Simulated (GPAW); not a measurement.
Some values are withheld and marked by numbers in brackets.

## Bands by layer and vacuum level of the (100) face of bcc Cs (6-atom slab)

The cell holds 6 atoms: 6 Cs. Cell: a = 6.067 Å, b = 6.067 Å, c = 28.168 Å, α = 90.0°, β = 90.0°, γ = 90.0°. It derives from Cs. How the cell was made: stoichiometric; both faces alike.; then relaxed. Regions: L1, 1 atom (1 Cs); L2, 1 atom (1 Cs); L3, 1 atom (1 Cs); rest, 3 atoms (3 Cs). Vacuum lies along c.

- method: DFT, PBEsol, PAW datasets of GPAW, plane waves, scalar-relativistic
- program: GPAW 26.7.0
- settings of one run: cutoff 420 eV, 6×6×1 k-mesh, Fermi-Dirac occupations, smearing width 0.05 eV, gpaw pw, DOS method Gaussian, spectral half width 0.1 eV, supercell matrix ([1, 0, 0], [0, 1, 0], [0, 0, 1]), primitive lattice ([6.067, 0.0, 0.0], [0.0, 6.067, 0.0], [0.0, 0.0, 28.1675]) Å, weights of the smooth orbitals' Fourier coefficients, renormalised
- cost: 2 runs, 5.9 min in all on 4 MPI ranks of AMD EPYC 9R45, shared host (the runs of this entry)
- notes: Spin–orbit coupling is left out, which matters for the heavy atoms here.
- work function: [1]
- states held at the top: 0.77 eV at X (38 % on each face); 1.26 eV at Γ (38 % on each face); 1.75 eV at M (46 % on each face); 1.77 eV at M (40 % on each face)

Q: Give the missing entries.

[1] work function (Cs): 2.00 eV. The Fermi level of the (100) face of bcc Cs (6-atom slab) lies 2.00 eV below the vacuum.

[Hosts, paths, dates, database ids (printed as entryN), source tags and the programs' standing remarks are cut or masked in the printed files.]

[Maps of the electrostatic potential energy from the unnamed code leave out the sawtooth potential of an applied field or a dipole correction, so their vacuum need not be flat; work functions include it.]
